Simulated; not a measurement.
Entries from a set of simulations; values are calculated unless marked as measured.

```json
{"subject": "MgVCl2O (model structure) sheet: optical absorption", "lattice_ang": [[4.3068, -0.0002, -0.0], [0.0001, 3.9231, -0.0], [0.0, 0.0, 18.28]], "atoms": [["V", 0.0, 0.5001, 0.5], ["Cl", 0.0, 0.0001, 0.4102], ["Cl", 0.0, 0.0001, 0.5898], ["Mg", 0.5, 0.0001, 0.5], ["O", 0.5, 0.5001, 0.5]], "method": "DFT, PBE+U, plane-wave PAW, default files, scalar-relativistic, independent-particle optical response without local fields (and 1 further level or step)", "program": "unnamed code", "settings_of_one_run": "response mesh 10×10×1, line width 0.1 eV, cutoff 420 eV, Gaussian occupations, smearing width 0.02 eV, geometry relaxed, collinear spin, starting moments 2 0 0 0 0 μB", "cost": "2 runs, 100 s in all on 4 threads of Arm Neoverse V2, shared host (the runs of this entry)", "notes": "The run is spin-polarised, with a total moment of 3.00 μB a cell (absolute 3.12). Values taken over the cell’s volume include its vacuum. The program’s warnings: optics gap not shown off mesh and structure snapped to symmetry. Excitons and phonon-assisted transitions are missing, and so are local fields. The magnetic state comes from one start and need not be the lowest.", "results": {"gap_on_the_path": "2.61 eV", "static_polarisability_along_x": "1.16 Å", "onset_0p5_absorbance_or_the_direct_gap_if_higher": "4.53 eV", "strongest_absorbance_peak": "11.4 eV", "peak_absorbance": "13.7 %"}}
```

[Logs are printed without paths, hosts, clocks, repeated set-up lines and the standing remarks that a program may print on its own settings, such as how far it seeks lower states.]

[Hosts, paths, dates, database ids (printed as entryN), source tags and the programs' standing remarks are cut or masked in the printed files.]
